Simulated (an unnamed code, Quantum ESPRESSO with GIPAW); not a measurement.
# Working through the 1H shielding tensor of NaOH

A GIPAW calculation (PBE, plane-wave PAW, Quantum ESPRESSO with GIPAW in a patched development version; no macroscopic shape term) gives this shielding tensor, in ppm and Cartesian axes, for one H site of NaOH (atom 5; bound to O; site symmetry m):

```
     20.369        0.000        2.202
      0.000       22.346        0.000
      2.333        0.000       37.393
```

The cell is the P2_1/m form of a database entry, atoms relaxed, static and at 0 K.

**Task.** Find the isotropic shielding, the principal values, span and skew, and the reduced anisotropy and asymmetry.

1. The isotropic value is a third of the trace: (20.369 + 22.346 + 37.393) / 3 = 26.70 ppm.

2. Line positions depend to first order on the symmetric part alone, (σ + σᵀ)/2. The antisymmetric part, at most 0.07 ppm here, drops out. Less the isotropic value, the symmetric part is

```
     -6.334        0.000        2.268
      0.000       -4.357        0.000
      2.268        0.000       10.690
```

3. For this traceless matrix D, let p = tr(D²)/6 = 30.61 and q = det(D)/2 = 158.7. With φ = arccos(q / p^(3/2)) / 3 = 6.81°, the eigenvalues are 2√p cos(φ + 120°·m): 10.99, -4.36 and -6.63. So σ11 = 20.07, σ22 = 22.35 and σ33 = 37.69 ppm.

4. Span Ω = σ33 − σ11 = 17.62 ppm. Skew κ = 3(σ_iso − σ22)/Ω = 0.74.

5. In the Haeberlen order, zz is the value farthest from σ_iso (37.69), yy the nearest (22.35). The reduced anisotropy is σ_zz − σ_iso = 10.99 ppm and η = (σ_yy − σ_xx)/(σ_zz − σ_iso) = 0.21.

6. From the shielding alone, a static powder pattern of a rigid site is 17.62 ppm wide, with its peak 15.34 ppm from the most shielded edge; dipolar couplings among these abundant spins would blur it.

Measured cost of this study's runs, whether or not they are used above (PBE+D3(BJ), NaHO, 6 atoms, k-mesh 5×5×3, cutoff 75 Ry), all on 2 MPI ranks of Arm Neoverse V2, shared host:

| program | run | wall time |
| --- | --- | --- |
| Quantum ESPRESSO's pw.x | SCF | 49 s |
| Quantum ESPRESSO's gipaw.x | NMR shieldings | 7.2 min |

Each time is that of one step. Some steps read the files of earlier runs, which need not all be listed here.

[Banner, clock, file and message-heading lines were taken out of the pw.x and gipaw.x logs.]

[Logs are printed without paths, hosts, clocks, repeated set-up lines and the standing remarks that a program may print on its own settings, such as how far it seeks lower states.]

[Hosts, paths, dates, database ids (printed as entryN), source tags and the programs' standing remarks are cut or masked in the printed files.]

[This study's Quantum ESPRESSO runs used a patched development version (8.0dev).]
